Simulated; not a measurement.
# ThSiO4 (I4_1/amd) (48 atoms) in motion

How do the atoms of ThSiO4 (I4_1/amd) (48 atoms) move, and what local order do they keep?

Program: an electronic-structure code. Level of theory: Kohn-Sham DFT, PBE, PAW (set soft_2), plane waves. Results are calculated unless marked as measured.

## (1) The structure

The cell holds 48 atoms: 8 Th, 8 Si and 32 O. Cell: a = 7.148 Å, b = 7.148 Å, c = 12.618 Å, α = 90.0°, β = 90.0°, γ = 90.0°. It derives from ThSiO4 (I4_1/amd), repeated 1×1×2. ThSiO4, space group I4_1/amd, structure from the Crystallography Open Database, 1 x 1 x 2 conventional cells; every coordinate displaced by a Gaussian of 0.02 Å.

Before any run, some limits are plain. No spin–orbit coupling is included, so levels derived from the heavy atoms are approximate.

## (2) Single point at the start

The forces at the start show how far the geometry lies from a minimum of this functional.

Input file input.yaml:

```yaml
crystal:
  lattice:
    - [7.148, 0.0, 0.0]
    - [0.0, 7.148, 0.0]
    - [0.0, 0.0, 12.618]
  atoms:
    - { symbol: Th, position: [0.99762, 0.99814, 0.99982] }
    - { symbol: Th, position: [0.50182, 0.50605, 0.24893] }
    - { symbol: Th, position: [0.99349, 0.50262, 0.12433] }
    - { symbol: Th, position: [0.49936, 0.00092, 0.37092] }
    - { symbol: Si, position: [0.99668, 0.9966, 0.25198] }
    - { symbol: Si, position: [0.49858, 0.49919, 0.99888] }
    - { symbol: Si, position: [0.99657, 0.50047, 0.37286] }
    - { symbol: Si, position: [0.50115, 0.00035, 0.12332] }
    - { symbol: O, position: [4.0e-05, 0.16655, 0.17811] }
    - { symbol: O, position: [0.49794, 0.33064, 0.42975] }
    - { symbol: O, position: [0.82688, 0.49668, 0.3034] }
    - { symbol: O, position: [0.66937, 0.00343, 0.05631] }
    - { symbol: O, position: [0.49854, 0.17056, 0.19495] }
    - { symbol: O, position: [0.00096, 0.33411, 0.44507] }
    - { symbol: O, position: [0.67188, 0.49958, 0.0689] }
    - { symbol: O, position: [0.82642, 0.00371, 0.32375] }
    - { symbol: O, position: [0.16532, 0.00245, 0.32357] }
    - { symbol: O, position: [0.33189, 0.4985, 0.07154] }
    - { symbol: O, position: [0.33039, 0.99896, 0.0521] }
    - { symbol: O, position: [0.16722, 0.49945, 0.30327] }
    - { symbol: O, position: [0.50219, 0.67579, 0.42854] }
    - { symbol: O, position: [0.00279, 0.83309, 0.17859] }
    - { symbol: O, position: [0.00257, 0.66829, 0.4461] }
    - { symbol: O, position: [0.49979, 0.83087, 0.19344] }
    - { symbol: Th, position: [0.99986, 0.9976, 0.50288] }
    - { symbol: Th, position: [0.50205, 0.49634, 0.7506] }
    - { symbol: Th, position: [0.99631, 0.49968, 0.62353] }
    - { symbol: Th, position: [0.49819, 0.0006, 0.8772] }
    - { symbol: Si, position: [0.00102, 0.99821, 0.75111] }
    - { symbol: Si, position: [0.50037, 0.49822, 0.50032] }
    - { symbol: Si, position: [0.00086, 0.50065, 0.87543] }
    - { symbol: Si, position: [0.49944, 0.99557, 0.62559] }
    - { symbol: O, position: [0.00135, 0.17094, 0.68057] }
    - { symbol: O, position: [0.49915, 0.33095, 0.92804] }
    - { symbol: O, position: [0.8312, 0.50127, 0.80212] }
    - { symbol: O, position: [0.67017, 0.99708, 0.55217] }
    - { symbol: O, position: [0.4991, 0.1678, 0.69657] }
    - { symbol: O, position: [0.99477, 0.33116, 0.94721] }
    - { symbol: O, position: [0.67042, 0.50296, 0.57336] }
    - { symbol: O, position: [0.83165, 4.0e-05, 0.82443] }
    - { symbol: O, position: [0.16626, 0.99966, 0.82303] }
    - { symbol: O, position: [0.3342, 0.50094, 0.57388] }
    - { symbol: O, position: [0.32631, 0.99499, 0.5534] }
    - { symbol: O, position: [0.1711, 0.49787, 0.80063] }
    - { symbol: O, position: [0.50047, 0.67184, 0.92897] }
    - { symbol: O, position: [0.99642, 0.832, 0.6752] }
    - { symbol: O, position: [0.9989, 0.66569, 0.9461] }
    - { symbol: O, position: [0.50195, 0.8273, 0.69637] }
kpoints:
  mp_grid: { grid: [1, 1, 1] }
hamiltonian:
  xc: pbe
scf:
  occupations: { method: fixed }
output:
  forces: true
```

Started as:

```
$ dft run input.yaml --threads 4 --pin off --max-ram 8192MiB --backend cpu --events-out ev --progress --plain --runs-dir out
```

Numbers of over 12 decimals in the logs are rounded to 6 here.

What it wrote:

```text
Engine: dft, aarch64-unknown-linux-gnu
Pseudopotentials: kind: paw
Pseudopotential: Th, paw, valence charge 12, recommended cutoff 420 eV (normal), Th.paw
Pseudopotential: Si, paw, valence charge 4, recommended cutoff 420 eV (normal), Si.paw
Pseudopotential: O, paw, valence charge 6, recommended cutoff 420 eV (normal), O.paw
[... 5 lines on functional and potentials left out ...]
Crystal: 48 atoms, lattice volume = 644.703 Å³
Basis set: ecut = 420 eV, 12519 PW (Γ), exchange–correlation on 96×96×180 points (8 copies of the dense FFT grid, shifted against one another)
Bands: 208, of which v1, the nominal top of the filled ones, is band 160 counted from 1 (159 counted from 0)
Symmetry: 1 space group operations
Space group: P1 (ITA 1), of the structure as read, at distance tolerance 8.6e-5 Å
k-points: 1
[... 7 lines on functional and potentials left out ...]
Initial density: superposition of atomic densities (neutral atoms: chi_scale 0, normalization atom), corrected by the library's trained network
Initial wavefunctions: pseudopotential atomic-orbital guess
Functional: x = pbe(κ = 0.804, μ = 0.219515), c = pbe(β = 0.066725)
SCF iter   1: F=—  HF=-129176.939491 eV  |F-HF|=—  |Δ(HF+E_count)|=         —  Δρ=4.46e-3  dr2=5.39e-2  ethr=1.77e-3  ⟨swp⟩=4.0  Hψ=680  notcnv=0  defer=43
preconditioner: auto → Resta (q_TF=auto, 2.428 Å⁻¹)  ε∞=5.3  [insulator: Δε(μ)=3.846 eV  Ē_g=12.354 eV  n_scr=148 (ndim 8)  ℏωp=25.5 eV  f_vac=0.038  ε∞_Penn≈5.3]
SCF iter   2: F=—  HF=-129176.960173 eV  |F-HF|=—  |Δ(HF+E_count)|=   2.07e-2  Δρ=2.42e-3  dr2=1.16e-2  ethr=1.69e-5  ⟨swp⟩=4.0  Hψ=381  notcnv=0  defer=46
SCF iter   3: F=—  HF=-129176.968691 eV  |F-HF|=—  |Δ(HF+E_count)|=   8.52e-3  Δρ=1.08e-3  dr2=2.53e-3  ethr=3.61e-6  ⟨swp⟩=2.0  Hψ=267  notcnv=0  defer=44
automatic band count: iteration 3 solves 206 bands in place of 208: the levels show a gap, and the empty bands left out lie too high to hold charge; the band table lists the bands solved (type scf.n_extra_bands for more)
SCF iter   4: F=—  HF=-129176.972008 eV  |F-HF|=—  |Δ(HF+E_count)|=   3.32e-3  Δρ=1.24e-4  dr2=7.03e-5  ethr=7.89e-7  ⟨swp⟩=2.0  Hψ=317  notcnv=0  defer=44
SCF iter   5: F=—  HF=-129176.971661 eV  |F-HF|=—  |Δ(HF+E_count)|=   3.47e-4  Δρ=4.50e-5  dr2=9.70e-6  ethr=2.20e-8  ⟨swp⟩=2.0  Hψ=357  notcnv=0  defer=38
SCF iter   6: F=—  HF=-129176.971670 eV  |F-HF|=—  |Δ(HF+E_count)|=   8.08e-6  Δρ=3.45e-5  dr2=6.25e-6  ethr=3.03e-9  ⟨swp⟩=2.0  Hψ=323  notcnv=0  defer=38
SCF iter   7: F=—  HF=-129176.971668 eV  |F-HF|=—  |Δ(HF+E_count)|=   1.18e-6  Δρ=6.55e-6  dr2=3.02e-7  ethr=1.95e-9  ⟨swp⟩=2.0  Hψ=298  notcnv=0  defer=38
SCF iter   8: F=-129176.971669 eV  HF=-129176.971669 eV  |F-HF|=2.55e-9  |Δ(HF+E_count)|=   2.00e-7  Δρ=1.90e-6  dr2=2.74e-8  ethr=3.13e-11  ⟨swp⟩=4.0  Hψ=689  notcnv=0
SCF 1 converged in 8 iterations: F = -129176.971669 eV  dr2 = 2.74e-8
  greatest PAW one-centre occupation: 0.979 electrons in one spin orbital (limit 2), on the Th atom at site 25 (counted from 0), in its partial waves of l = 0
SCF converged after 8 iterations
Free energy (F): -129176.971669 eV
Harris-Foulkes:  -129176.971669 eV  (|F-HF|=2.55e-9)
Internal energy: -129176.971669 eV  (E = F + TS)
E sigma→0 (E₀):  -129176.971669 eV
Fermi energy:    7.991022 eV
--- Per-component energies (eV) ---
  E_band       = -428.074968
  E_kinetic    = 7934.170244
  E_local      = -15935.663425  (includes V_loc(G=0)·N_el)
  E_nonlocal   = 3024.256380
  E_hartree    = 5493.528073
  E_xc         = -5964.484702
  E_vxc        = -4869.756040  (∫ρ·V_xc dr)
  E_paw        = -105578.261765  (= ΣΔE_a)
  E_vpaw       = -1568.220335  (= ΣTr[D̂ρ^β])
  E_aug_tail   = 0.081189  (compensation charges beyond the density's cutoff)
  E_ewald      = -18150.597662
  E_smearing   = -0.000000  (= −TS)
  E_closure    = 0.000000  (closes the sum)
  Σ components = -129176.971669   (vs F -129176.971669, Δ=0.00e0)
--- Forces (eV/Å), atoms counted from 1 ---
  atom   1  Th     0.09372247     0.47479443     0.25036169
  atom   2  Th    -0.59399924    -0.38510849     0.18489120
  atom   3  Th     0.48323695    -0.63644114     0.03199414
  atom   4  Th    -0.13441841     0.14548794     0.81120256
  atom   5  Si    -0.31195978     1.92048362     0.14100654
  atom   6  Si     0.43908625     0.85143068     0.40188424
  atom   7  Si     0.64437373     0.49148701     0.87591308
  atom   8  Si    -2.15604978     0.89393803     1.10925200
  atom   9  O     -0.12178013     5.33984775    -4.52951204
  atom  10  O      0.06260639    -6.25928031    -5.53622651
  atom  11  O     -6.50362661     0.18187252    -5.43372117
  atom  12  O      7.85680013    -0.01345013    -6.46727450
  atom  13  O     -0.11004365     5.58981733     4.93071300
  atom  14  O     -0.09374669    -6.58755289     5.59531065
[...]
atom  47  O      0.09089187     7.52340999     6.01177954
  atom  48  O      0.01630296    -6.11149294     5.42366253
  max |Σ_I F_I| component: 1.25e-5 eV/Å
```

Run time: 3.6 s. Hardware: 4 threads of Arm Neoverse V1, shared host; peak memory 0.72 GiB.

In the SCF lines HF is the Harris–Foulkes energy and dr2 the Hartree energy of the density residual, in eV; the loop may stop once dr2 is under the threshold and the program's other checks hold. Hψ counts applications of the Hamiltonian.

The run gave:

- free energy: -129176.9717 eV
- free energy per atom: -2691.1869 eV/atom
- SCF cycles: 8
- r.m.s. force component: 3.643 eV/Å
- longest force: 10.18 eV/Å
- Fermi energy: 7.991 eV

The r.m.s. force component of 3.6 eV/Å sets the starting point.

Length of the force by element:

```csv
element,coordination,atoms,mean length of the force (eV/Å),spread,least,most
O,all,32,7.58,1.06,5.31,10.2
Si,all,8,2.02,0.653,1.04,3.12
Th,all,8,0.601,0.163,0.344,0.835
```

## (3) Dynamics started at 300 K

A Nosé–Hoover thermostat steers the temperature while disturbing the dynamics little. The time step is 1.0 fs.

input.yaml: that of step 2 with these lines changed.

```diff
@@ -15 +15,8 @@
   forces: true
+md:
+  timestep: 1.0
+  n_steps: 300
+  ensemble: nvt_nose_hoover
+  temperature: 300
+  initial_velocities: maxwell_boltzmann
+  seed: 808
```

What it wrote:

```text
Warning: md: disabling space-group detection — thermal motion breaks the input geometry's symmetry, so no spatial operation reduces the k-mesh or symmetrises the density; time reversal is kept, so that k and −k are solved as one point where they differ and the mesh holds both, and exact exchange and, on two spinor components, a DFT+U term hold to it where the run has them: [...]
[...]
Crystal: 48 atoms, lattice volume = 644.703 Å³
Basis set: ecut = 420 eV, 12519 PW (Γ), exchange–correlation on 96×96×180 points (8 copies of the dense FFT grid, shifted against one another)
Bands: 208, of which v1, the nominal top of the filled ones, is band 160 counted from 1 (159 counted from 0)
Symmetry: 1 space group operations
k-points: 1
[...]
SCF iter   1: F=—  HF=-129176.939491 eV  |F-HF|=—  |Δ(HF+E_count)|=         —  Δρ=4.46e-3  dr2=5.39e-2  ethr=1.77e-3  ⟨swp⟩=4.0  Hψ=680  notcnv=0  defer=43
[...]
SCF iter   8: F=-129176.971669 eV  HF=-129176.971669 eV  |F-HF|=2.94e-9  |Δ(HF+E_count)|=   2.00e-7  Δρ=1.89e-6  dr2=2.70e-8  ethr=1.50e-11  ⟨swp⟩=4.0  Hψ=690  notcnv=0
SCF 1 converged in 8 iterations: F = -129176.971669 eV  dr2 = 2.70e-8
[...]
md step     0: t =     0.00 fs  T =   300.0 K  F+E_penalty+E_count = -129176.97166854 eV  E_kin = 1.822566 eV  conserved = -129175.14910255 eV  (8 SCF iters)
[... from here on, the SCF cycles and remarks between the steps are left out ...]
md step     1: t =     1.00 fs  T =   388.9 K  F+E_penalty+E_count = -129177.51831655 eV  E_kin = 2.362760 eV  conserved = -129175.15553891 eV  (7 SCF iters)
md step     2: t =     2.00 fs  T =   639.7 K  F+E_penalty+E_count = -129179.05949006 eV  E_kin = 3.886066 eV  conserved = -129175.17312881 eV  (8 SCF iters)
md step     3: t =     3.00 fs  T =  1007.0 K  F+E_penalty+E_count = -129181.31702766 eV  E_kin = 6.117858 eV  conserved = -129175.19719469 eV  (8 SCF iters)
md step     4: t =     4.00 fs  T =  1428.1 K  F+E_penalty+E_count = -129183.90626526 eV  E_kin = 8.676187 eV  conserved = -129175.22204507 eV  (8 SCF iters)
md step     5: t =     5.00 fs  T =  1836.4 K  F+E_penalty+E_count = -129186.42317113 eV  E_kin = 11.156672 eV  conserved = -129175.24287836 eV  (5 SCF iters)
md step     6: t =     6.00 fs  T =  2174.1 K  F+E_penalty+E_count = -129188.52026956 eV  E_kin = 13.208286 eV  conserved = -129175.25683916 eV  (4 SCF iters)
md step     7: t =     7.00 fs  T =  2400.4 K  F+E_penalty+E_count = -129189.95435044 eV  E_kin = 14.582976 eV  conserved = -129175.26313057 eV  (4 SCF iters)
md step     8: t =     8.00 fs  T =  2494.5 K  F+E_penalty+E_count = -129190.60295274 eV  E_kin = 15.154898 eV  conserved = -129175.26248698 eV  (3 SCF iters)
md step     9: t =     9.00 fs  T =  2455.0 K  F+E_penalty+E_count = -129190.45648585 eV  E_kin = 14.914723 eV  conserved = -129175.25642352 eV  (4 SCF iters)
md step    10: t =    10.00 fs  T =  2295.9 K  F+E_penalty+E_count = -129189.59624137 eV  E_kin = 13.948272 eV  conserved = -129175.24667396 eV  (8 SCF iters)
md step    11: t =    11.00 fs  T =  2042.5 K  F+E_penalty+E_count = -129188.16732592 eV  E_kin = 12.408493 eV  conserved = -129175.23485743 eV  (4 SCF iters)
md step    12: t =    12.00 fs  T =  1726.2 K  F+E_penalty+E_count = -129186.35239014 eV  E_kin = 10.487223 eV  conserved = -129175.22230728 eV  (4 SCF iters)
md step    13: t =    13.00 fs  T =  1381.1 K  F+E_penalty+E_count = -129184.34898949 eV  E_kin = 8.390282 eV  conserved = -129175.21005591 eV  (4 SCF iters)
md step    14: t =    14.00 fs  T =  1039.9 K  F+E_penalty+E_count = -129182.35138342 eV  E_kin = 6.317416 eV  conserved = -129175.19890639 eV  (4 SCF iters)
md step    15: t =    15.00 fs  T =   732.1 K  F+E_penalty+E_count = -129180.53652765 eV  E_kin = 4.447367 eV  conserved = -129175.18946727 eV  (4 SCF iters)
md step    16: t =    16.00 fs  T =   481.9 K  F+E_penalty+E_count = -129179.05366374 eV  E_kin = 2.927529 eV  conserved = -129175.18217838 eV  (3 SCF iters)
md step    17: t =    17.00 fs  T =   307.4 K  F+E_penalty+E_count = -129178.01694736 eV  E_kin = 1.867404 eV  conserved = -129175.17734786 eV  (4 SCF iters)
md step    18: t =    18.00 fs  T =   219.8 K  F+E_penalty+E_count = -129177.50071528 eV  E_kin = 1.335137 eV  conserved = -129175.17515027 eV  (3 SCF iters)
md step    19: t =    19.00 fs  T =   223.3 K  F+E_penalty+E_count = -129177.53709528 eV  E_kin = 1.356396 eV  conserved = -129175.17562330 eV  (4 SCF iters)
md step    20: t =    20.00 fs  T =   315.2 K  F+E_penalty+E_count = -129178.11579177 eV  E_kin = 1.915081 eV  conserved = -129175.17868318 eV  (7 SCF iters)
md step    21: t =    21.00 fs  T =   486.5 K  F+E_penalty+E_count = -129179.18584788 eV  E_kin = 2.955574 eV  conserved = -129175.18412957 eV  (4 SCF iters)
md step    22: t =    22.00 fs  T =   722.0 K  F+E_penalty+E_count = -129180.65920769 eV  E_kin = 4.386331 eV  conserved = -129175.19166306 eV  (4 SCF iters)
md step    23: t =    23.00 fs  T =  1001.6 K  F+E_penalty+E_count = -129182.41589102 eV  E_kin = 6.084825 eV  conserved = -129175.20090246 eV  (4 SCF iters)
[...]
md step   293: t =   293.00 fs  T =   522.5 K  F+E_penalty+E_count = -129190.78507053 eV  E_kin = 3.174595 eV  conserved = -129175.25812307 eV  (3 SCF iters)
md step   294: t =   294.00 fs  T =   451.5 K  F+E_penalty+E_count = -129190.37122759 eV  E_kin = 2.742782 eV  conserved = -129175.25542308 eV  (4 SCF iters)
md step   295: t =   295.00 fs  T =   365.8 K  F+E_penalty+E_count = -129189.86442851 eV  E_kin = 2.222179 eV  conserved = -129175.25175992 eV  (4 SCF iters)
md step   296: t =   296.00 fs  T =   275.6 K  F+E_penalty+E_count = -129189.32594892 eV  E_kin = 1.674186 eV  conserved = -129175.24757860 eV  (3 SCF iters)
md step   297: t =   297.00 fs  T =   192.0 K  F+E_penalty+E_count = -129188.82423462 eV  E_kin = 1.166692 eV  conserved = -129175.24346655 eV  (3 SCF iters)
md step   298: t =   298.00 fs  T =   125.9 K  F+E_penalty+E_count = -129188.42557588 eV  E_kin = 0.764824 eV  conserved = -129175.24006448 eV  (3 SCF iters)
md step   299: t =   299.00 fs  T =    85.8 K  F+E_penalty+E_count = -129188.18412469 eV  E_kin = 0.521196 eV  conserved = -129175.23794560 eV  (3 SCF iters)
md step   300: t =   300.00 fs  T =    76.9 K  F+E_penalty+E_count = -129188.13314902 eV  E_kin = 0.467472 eV  conserved = -129175.23748601 eV  (7 SCF iters)
SCF converged after 7 iterations
Free energy (F): -129188.133149 eV
[...]
Internal energy: -129188.133149 eV  (E = F + TS)
E sigma→0 (E₀):  -129188.133149 eV
Fermi energy:    7.773913 eV
[...]
--- Forces (eV/Å), atoms counted from 1 ---
  atom   1  Th    -0.06067720    -0.13397277     0.58433059
  atom   2  Th    -0.36744122    -0.53841333     0.27491192
  atom   3  Th     0.23722895     0.07286399     0.45362837
  atom   4  Th    -0.00217180     0.68712553     0.29688719
  atom   5  Si     0.23366255    -0.78417819     0.41010922
  atom   6  Si    -0.00380793     0.26829494     0.30657273
  atom   7  Si     1.04054759    -0.28334173     0.82268990
  atom   8  Si     0.24478049    -0.10966907    -0.43441865
  atom   9  O      0.07355575     3.25228057    -2.31497443
  atom  10  O     -0.02080898    -1.78018592    -1.34963996
  atom  11  O     -3.30256380     0.09007629    -2.32183531
  atom  12  O      2.78518623     0.04119289    -1.91339513
  atom  13  O      0.06780575     3.26430856     1.90277439
  atom  14  O      0.13453739    -2.32123031     1.53242797
[...]
atom  47  O     -0.13099191     2.45125402     1.00552622
  atom  48  O      0.03156826    -3.10739528     1.86521238
  max |Σ_I F_I| component: 1.97e-5 eV/Å
--- MD trajectory: 300 steps, t = 0.0 → 300.0 fs ---
  final state: T = 76.9 K   F+E_penalty+E_count = -129188.13314902 eV   E_kin = 0.467472 eV
  conserved energy: peak-to-peak 1.140e-1 eV (2.376e-3 eV/atom) over 300.0 fs
```

Wall time 10 min (4 threads); peak memory 0.74 GiB.

The program notes that it switched symmetry off.

Rows from the run:

```
time (fs)  T (K)  potential (meV/atom)  conserved (meV/atom)
      0.0    300                   0.0                  0.00
     20.0    315                 -23.8                 -0.62
     40.0    636                 -96.4                 -1.05
     60.0    721                -132.3                 -1.22
     80.0   1133                -214.3                 -1.94
    100.0   1089                -233.3                 -1.86
    120.0   1219                -275.6                 -2.23
    140.0   1097                -278.6                 -2.21
    160.0    940                -277.6                 -2.18
    180.0    855                -280.6                 -2.27
    200.0    564                -256.9                 -2.02
    220.0    476                -255.8                 -2.09
    240.0    242                -235.0                 -1.90
    260.0    164                -231.9                 -1.87
    280.0     82                -227.9                 -1.85
    300.0     77                -232.5                 -1.84
```

Mean square displacement from the first frame to the last: Th 0.0039 Å², Si 0.0024 Å², O 0.016 Å².

Mean square displacement against time lag:

```
time lag (fs)   O (Å²)  Si (Å²)  Th (Å²)
          1.0   1.5e-4   1.3e-5   2.0e-6
          7.0  0.00666   5.9e-4   9.5e-5
         13.0   0.0175  0.00171   3.1e-4
         19.0   0.0236  0.00286   6.4e-4
         25.0   0.0214  0.00369  0.00105
         32.0   0.0144  0.00427  0.00162
         38.0   0.0130  0.00477  0.00217
         44.0   0.0195  0.00553  0.00275
         50.0   0.0294  0.00645  0.00334
         56.0   0.0342  0.00726  0.00393
         63.0   0.0291  0.00779  0.00461
         69.0   0.0208  0.00793  0.00517
         75.0   0.0169  0.00809  0.00570
         81.0   0.0212  0.00855  0.00620
         87.0   0.0301  0.00928  0.00664
         94.0   0.0356   0.0102  0.00709
        100.0   0.0318   0.0107  0.00741
        106.0   0.0243   0.0108  0.00766
        112.0   0.0203   0.0109  0.00785
        118.0   0.0240   0.0110  0.00797
        125.0   0.0337   0.0115  0.00805
        131.0   0.0376   0.0121  0.00807
        137.0   0.0334   0.0128  0.00807
        143.0   0.0251   0.0134  0.00804
        150.0   0.0196   0.0137  0.00798
```

Over the second half of 300 fs the temperature averages 435 K with swings of 260 K r.m.s. The conserved energy stays within 2.4 meV/atom, peak to peak. From first frame to last O has the largest mean square displacement, 0.016 Å² at the end; the farthest move is 0.19 Å. The mean temperature of 435 K lies well off the 300 K of the input, so the thermostat hasn't yet brought the run to equilibrium. Over this window the atoms only vibrate about their places. The run spans 0.30 ps, too short for its means to be equilibrium values.

(Part 1 of 2 ends here.)

[Logs are printed without paths, hosts, clocks, repeated set-up lines and the standing remarks that a program may print on its own settings, such as how far it seeks lower states.]

[Hosts, paths, dates, database ids (printed as entryN), source tags and the programs' standing remarks are cut or masked in the printed files.]
